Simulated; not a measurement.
# Tc of P2W (Cmc2_1) from its phonons, part 2 of 2

Aim: the phonon-mediated transition temperature of P2W (Cmc2_1) at ambient pressure, over a range of μ*. The cell shown first is a relaxed one, from steps not shown here.

DFT LDA, scalar-relativistic, plane waves, PAW; PAW set soft_1.

So far, log mean phonon energy ħω_log (meV): step 2 (resistivity: q 2×2×2, k 8×8×4, scattering 12×12×8) 26.7.

### Step 3. Electron–phonon run: scattering mesh 20×20×12

The next rung changes the scattering mesh, which samples the Fermi surface.

Input file input.yaml:

```yaml
crystal:
  lattice:
    - [1.5671292608, -5.5411467147, 0.0]
    - [1.5671292608, 5.5411467147, 0.0]
    - [0.0, 0.0, 4.9296446873]
  atoms:
    - { symbol: P, position: [0.5700296119, 0.4299703881, 0.1175147003] }
    - { symbol: P, position: [0.4299703881, 0.5700296119, 0.6175147003] }
    - { symbol: P, position: [0.7029209381, 0.2970790619, 0.7993660907] }
    - { symbol: P, position: [0.2970790619, 0.7029209381, 0.2993660907] }
    - { symbol: W, position: [0.9067215254, 0.0932784746, 0.0001192089] }
    - { symbol: W, position: [0.0932784746, 0.9067215254, 0.5001192089] }
kpoints:
  mp_grid: { grid: [8, 8, 4] }
hamiltonian:
  xc: lda
  pseudopotentials: { kind: paw, paw: { folder: soft_1 }, xc_functional: pbe }
scf:
  occupations: { method: methfessel_paxton, width: 0.2 }
output:
  eigenvalues: true
phonons:
  method: dfpt
  qmesh: [2, 2, 2]
  temperatures: { t_max: 1000, t_step: 50 }
  qpath:
    path:
      - [[0.0, 0.0, 0.0], [-0.5, 0.5, 0.0], [-0.26999633, 0.73000367, 0.0]]
      - [[0.26999633, 0.26999633, 0.0], [0.0, 0.0, 0.0], [0.0, 0.0, 0.5], [0.26999633, 0.26999633, 0.5]]
      - [[-0.26999633, 0.73000367, 0.5], [-0.5, 0.5, 0.5], [-0.5, 0.5, 0.0]]
      - [[0.0, 0.0, 0.0], [0.0, 0.5, 0.0], [0.0, 0.5, 0.5], [0.0, 0.0, 0.5], [-0.5, 0.5, 0.5]]
    npoints: 10
  electrical_resistivity:
    mesh: [20, 20, 12]
    temperatures: [20.0, 50.0, 80.0, 100.0, 150.0, 200.0, 273.0, 300.0, 400.0, 500.0, 600.0, 800.0]
  superconductivity: { mesh: [20, 20, 12] }
```

The run is started by

```bash
> dft run input.yaml --threads 8 --pin off --max-ram 20480MiB --backend cpu --events-out ev --progress --plain --runs-dir out
```

Numbers of over 12 decimals in the logs are rounded to 6 here.

Output:

```text
[...]
Crystal: 6 atoms, lattice volume = 85.615 Å³
Basis set: ecut = 420 eV, 1683 PW (Γ), exchange–correlation on 80×80×72 points (8 copies of the dense FFT grid, shifted against one another)
Bands: 30, of which v1, the nominal top of the filled ones, is band 24 counted from 1 (23 counted from 0)
Symmetry: 4 space group operations
k-points: 63 of 256 (time reversal used)
[...]
SCF iter   1: F=—  HF=-23168.855034 eV  |F-HF|=—  |Δ(HF+E_count)|=         —  Δρ=5.06e-2  dr2=1.63e0  ethr=3.10e-3  ⟨swp⟩=6.2  Hψ=9215  notcnv=0
[...]
SCF iter  10: F=-23168.267538 eV  HF=-23168.267538 eV  |F-HF|=7.28e-12  |Δ(HF+E_count)|=  7.28e-12  S|Δr|=    0.00e0  Δρ=4.25e-8  dr2=1.64e-12  ethr=1.00e-12  ⟨swp⟩=9.8  Hψ=9385  notcnv=0
SCF 1 converged in 10 iterations: F = -23168.267538 eV  dr2 = 1.64e-12
[...]
SCF iter   4: F=-23168.267538 eV  HF=-23168.267538 eV  |F-HF|=7.28e-12  |Δ(HF+E_count)|=  1.82e-11  S|Δr|=    0.00e0  Δρ=9.76e-8  dr2=7.96e-12  ethr=1.00e-12  ⟨swp⟩=3.0  Hψ=5651  notcnv=0
SCF 2 converged in 4 iterations: F = -23168.267538 eV  dr2 = 7.96e-12
[...]
NSCF: frozen V_eff on 63 k-points
[...]
SCF iter   1: F=—  HF=-23168.855034 eV  |F-HF|=—  |Δ(HF+E_count)|=         —  Δρ=5.06e-2  dr2=1.63e0  ethr=3.10e-3  ⟨swp⟩=6.2  Hψ=9215  notcnv=0
[...]
SCF iter  10: F=-23168.267538 eV  HF=-23168.267538 eV  |F-HF|=3.64e-12  |Δ(HF+E_count)|=  7.28e-12  S|Δr|=    0.00e0  Δρ=4.24e-8  dr2=1.67e-12  ethr=1.00e-12  ⟨swp⟩=2.5  Hψ=3815  notcnv=0
SCF 3 converged in 10 iterations: F = -23168.267538 eV  dr2 = 1.67e-12
[...]
SCF converged after 10 iterations
[...]
Free energy (F): -23168.267538 eV
[...]
Internal energy: -23168.270706 eV  (E = F + TS)
E sigma→0 (E₀):  -23168.268330 eV
Entropy (-TS):   0.003168 eV (0.528 meV/atom)
Fermi energy:    15.698792 eV
[...]
--- Band table (eV; the first three rows and the last of 63) ---
  k-point 0: bands = [... 20 lower, 13.4276, 14.0396, 14.3431, 14.7049, 15.9096, 16.9680, 16.9920, 17.6633, ... 2 higher]
  k-point 1: bands = [... 20 lower, 14.1783, 14.3117, 14.3976, 15.2869, 16.2030, 16.9333, 17.2479, 18.1914, ... 2 higher]
  k-point 2: bands = [... 20 lower, 14.4564, 14.4564, 15.4224, 15.4224, 16.6030, 16.6030, 17.6289, 17.6289, ... 2 higher]
  k-point 62: bands = [... 20 lower, 13.8235, 13.8235, 14.4432, 14.4432, 16.6380, 16.6380, 18.4642, 18.4642, ... 2 higher]
[...]
ASR residual: 1.272e-5 → 0.000e0 eV/Å²; symmetrization residual: 1.094e-7 eV/Å²
  ASR residual per site (eV/Å²): 7.44e-6 7.44e-6 1.27e-5 1.27e-5 4.55e-6 4.55e-6
[...]
--- Phonons (arbitrary-q DFPT): 6 irreducible q on the 2×2×2 mesh ---
[...]
interpolated dispersion: 114 rows × 18 modes
[...]
--- Electrical resistivity: potentials and phonons of a 2×2×2 supercell ---
[...]
at the Fermi level of each mesh (of a tensor a third of its trace):
[...]
20×20×12                     0.5429              2.3369    0.1738    0.1726          26.792
        10×10×6                     0.5475              2.3700    0.1730    0.1747          27.298
          5×5×3                     0.6393              1.9843    0.2056    0.2038          26.705
  resistivity on the deck's mesh, µΩ·cm:
[...]
20.00     1.0161e-2              no     1.0956e-2     1.2260e-2     7.2671e-3       1.8399e-2         1.7210e-2
     50.00     5.9271e-1              no     6.0465e-1     7.4196e-1     4.3151e-1       8.6937e-1         6.4872e-1
     80.00      2.6188e0              no      2.6205e0      3.3623e0      1.8736e0        3.3271e0          2.7185e0
    100.00      4.6852e0              no      4.6315e0      6.0950e0      3.3292e0        5.6518e0          4.7960e0
    150.00      1.1507e1              no      1.1125e1      1.5298e1      8.0965e0        1.2813e1          1.1576e1
    200.00      1.9359e1              no      1.8479e1      2.6037e1      1.3561e1        2.0696e1          1.9324e1
    273.00      3.0968e1              no      2.9241e1      4.2020e1      2.1644e1        3.2266e1          3.0756e1
    300.00      3.5172e1              no      3.3121e1      4.7818e1      2.4578e1        3.6469e1          3.4895e1
    400.00      5.0165e1              no      4.6937e1      6.8470e1      3.5090e1        5.1540e1          4.9663e1
    500.00      6.4223e1              no      5.9946e1      8.7672e1      4.5051e1        6.5795e1          6.3528e1
    600.00      7.7406e1              no      7.2268e1      1.0541e2      5.4539e1        7.9280e1          7.6546e1
    800.00      1.0167e2              no      9.5397e1      1.3710e2      7.2513e1        1.0442e2          1.0054e2
[...]
not converged in the mesh (λ_tr; the resistivity at 20 K by 18.93 %; the resistivity at 50 K by 9.23 %; the resistivity at 80 K by 9.22 %; the resistivity at 100 K by 9.22 %; the resistivity at 150 K by 9.39 %; the resistivity at 200 K by 9.80 %; the resistivity at 273 K by 10.40 %; the resistivity at 300 K by 10.54 %; the resistivity at 400 K by 10.71 %; the resistivity at 500 K by 10.36 %; the resistivity at 600  [...]
  vibrations of 8 cells: unjudged by the run; compare a larger repeat
[...]
--- Superconductivity: potentials and phonons of a 2×2×2 supercell ---
           mesh         λ    ħω_log (meV)  μ* declared at (meV)
       20×20×12    0.1738          26.792               33.370
        10×10×6    0.1730          27.298               33.669
          5×5×3    0.2056          26.705               33.024
  λ by the species' shares of the modes' patterns: P 0.0898, W 0.0841
[...]
0.08      0.000         0.000    none_found    none_found    none_found    none_found     none_found
      0.10      0.000         0.000    none_found    none_found    none_found    none_found     none_found
      0.12      0.000         0.000    none_found    none_found    none_found    none_found     none_found
      0.13      0.000         0.000    none_found    none_found    none_found    none_found     none_found
      0.14      0.000         0.000    none_found    none_found    none_found    none_found     none_found
      0.16          -             -    none_found    none_found    none_found    none_found     none_found
      0.20          -             -    none_found    none_found    none_found    none_found     none_found
  none_found: no transition down to 0.1 K
[...]
converged in the mesh: between neighbouring meshes, the two finest first, λ moves by 0.45 % and 18.83 % and the anisotropic transition temperature over the full bandwidth at μ* = 0.13 by nothing (neither mesh has one) and nothing (neither mesh has one); converged means that the two finest part by at most 2.00 % and 5.00 %
  vibrations of 8 cells: unjudged by the run; compare a larger repeat
[...]
```

It took 5.4 min on 8 threads of Arm Neoverse V2, shared host; peak memory 3.1 GiB.

This step gave:

```
resistivity at 300 K                 : 35.17 μΩ cm, mean of the axes
coupling constant λ                  : 0.1738
density of states at the Fermi level : 0.5429 states/eV a spin and cell
log mean phonon energy ħω_log        : 26.79 meV
transport coupling constant λ_tr     : 0.1802, 0.1765, 0.1611 (xx, yy, zz)
Drude plasma energy                  : 2.375, 1.979, 2.613 eV (xx, yy, zz)
resistivity times mean free path     : 37.86, 75.71, 30.08 × 10⁻¹⁶ Ω m² (xx, yy, zz)
second-moment phonon energy ħω₂      : 33.37 meV
```

An empty cell: under 1 mK by a formula, or no transition down to the floor of the Eliashberg search. Transition temperatures:

| μ* | McMillan Tc (K) | Allen–Dynes Tc (K) |
| --- | --- | --- |
| 0.08 | - | - |
| 0.1 | - | - |
| 0.12 | - | - |
| 0.13 | - | - |
| 0.14 | - | - |
| 0.16 | - | - |
| 0.2 | - | - |

The Eliashberg function α²F has structure finer than the step of the table below, so its rows give means over 2 meV, whole bins alone (the curve runs from 0.267 to 68.0 meV). Peaks (meV: height): α²F 22.1: 0.133, 35.4: 0.0804, 42.9: 0.402, 44.5: 0.173, 49.8: 0.114, 52.0: 0.113; α²F tr 21.1: 0.121, 42.9: 0.500, 44.5: 0.208, 49.8: 0.108, 62.1: 0.0663.

The Eliashberg function α²F by phonon energy; means over each step:

| phonon energy (meV) | α²F | α²F tr |
| --- | --- | --- |
| 2 | 2.0e-5 | 1.7e-6 |
| 4 | 5.5e-4 | 1.5e-4 |
| 6 | 0.00176 | 8.0e-4 |
| 8 | 0.00386 | 0.00230 |
| 10 | 0.00829 | 0.00531 |
| 12 | 0.0165 | 0.0111 |
| 14 | 0.0273 | 0.0206 |
| 16 | 0.0373 | 0.0351 |
| 18 | 0.0763 | 0.0600 |
| 20 | 0.0952 | 0.0858 |
| 22 | 0.0907 | 0.0792 |
| 24 | 0.0434 | 0.0640 |
| 26 | 0.00101 | 0.00158 |
| 28 | 1.2e-5 | 2.4e-5 |
| 30 | 0.0234 | 0.0401 |
| 32 | 0.0441 | 0.0596 |
| 34 | 0.0492 | 0.0388 |
| 36 | 0.0523 | 0.0353 |
| 38 | 0.0367 | 0.0599 |
| 40 | 0.0460 | 0.0472 |
| 42 | 0.154 | 0.163 |
| 44 | 0.150 | 0.187 |
| 46 | 0.0932 | 0.117 |
| 48 | 0.0274 | 0.0288 |
| 50 | 0.0682 | 0.0703 |
| 52 | 0.0641 | 0.0554 |
| 54 | 0.0208 | 0.0131 |
| 56 | 0.00265 | 0.00154 |
| 58 | 0 | 0 |
| 60 | 0 | 0 |
| 62 | 0.0303 | 0.0466 |
| 64 | 0.0272 | 0.0290 |
| 66 | 0.0188 | 0.0194 |

The Eliashberg function α²F has structure finer than the step of the table below, so its rows give means over 2 meV, whole bins alone (the curve runs from 0.267 to 68.0 meV). Peaks (meV: height): α²F 22.1: 0.133, 35.4: 0.0804, 42.9: 0.402, 44.5: 0.173, 49.8: 0.114, 52.0: 0.113; P 42.9: 0.386, 44.5: 0.162, 49.8: 0.108, 52.0: 0.110; W 18.9: 0.091, 21.1: 0.104, 22.1: 0.122, 42.9: 0.0164.

Eliashberg function α²F against phonon energy; means over each step:

| phonon energy (meV) | α²F | P | W |
| --- | --- | --- | --- |
| 2 | 2.0e-5 | 1.7e-6 | 1.8e-5 |
| 4 | 5.5e-4 | 1.4e-4 | 4.2e-4 |
| 6 | 0.00176 | 4.2e-4 | 0.00136 |
| 8 | 0.00386 | 9.1e-4 | 0.00298 |
| 10 | 0.00829 | 0.00183 | 0.00644 |
| 12 | 0.0165 | 0.00337 | 0.0132 |
| 14 | 0.0273 | 0.00489 | 0.0224 |
| 16 | 0.0373 | 0.00580 | 0.0315 |
| 18 | 0.0763 | 0.00966 | 0.0667 |
| 20 | 0.0952 | 0.00941 | 0.0858 |
| 22 | 0.0907 | 0.00735 | 0.0834 |
| 24 | 0.0434 | 0.00321 | 0.0402 |
| 26 | 0.00101 | 8.8e-5 | 9.3e-4 |
| 28 | 1.2e-5 | 1.2e-5 | 0 |
| 30 | 0.0234 | 0.0203 | 0.00313 |
| 32 | 0.0441 | 0.0393 | 0.00486 |
| 34 | 0.0492 | 0.0432 | 0.00604 |
| 36 | 0.0523 | 0.0461 | 0.00613 |
| 38 | 0.0367 | 0.0346 | 0.00200 |
| 40 | 0.0460 | 0.0406 | 0.00530 |
| 42 | 0.154 | 0.144 | 0.00997 |
| 44 | 0.150 | 0.141 | 0.00874 |
| 46 | 0.0932 | 0.0863 | 0.00688 |
| 48 | 0.0274 | 0.0249 | 0.00251 |
| 50 | 0.0682 | 0.0646 | 0.00357 |
| 52 | 0.0641 | 0.0622 | 0.00193 |
| 54 | 0.0208 | 0.0202 | 6.0e-4 |
| 56 | 0.00265 | 0.00262 | 2.6e-5 |
| 58 | 0 | 0 | 0 |
| 60 | 0 | 0 | 0 |
| 62 | 0.0303 | 0.0302 | 1.3e-4 |
| 64 | 0.0272 | 0.0271 | 1.0e-4 |
| 66 | 0.0188 | 0.0187 | 1.0e-4 |

### Step 4. What came out

```json
{
 "meshes": "q 2×2×2, k 8×8×4, scattering 20×20×12",
 "coupling constant λ": "0.174",
 "log mean phonon energy ħω_log": "26.8 meV"
}
```

In the last run (LDA, q 2×2×2, k 8×8×4, scattering 20×20×12), with λ = 0.17 and ħω_log = 26.8 meV, Tc at μ* = 0.13 is under 1 mK by the formulas. In that run Allen and Dynes's formula gives no transition above 0.05 K at μ* = 0.10 or more. The run's transport test calls it not converged in the mesh; ρ(300 K) moves by 11 % in the component that moves most. These meshes are coarse. Over the runs, λ takes the values 0.178 and 0.174, in the order shown. No spin–orbit coupling, which matters for W. μ* is a typed number, phonons are harmonic, and spin fluctuations are left out; with λ this near or under μ*(1 + 0.62 λ), the formulas give Tc only to its order of magnitude, or none.

[Logs are printed without paths, hosts, clocks, repeated set-up lines and the standing remarks that a program may print on its own settings, such as how far it seeks lower states.]

[Hosts, paths, dates, database ids (printed as entryN), source tags and the programs' standing remarks are cut or masked in the printed files.]
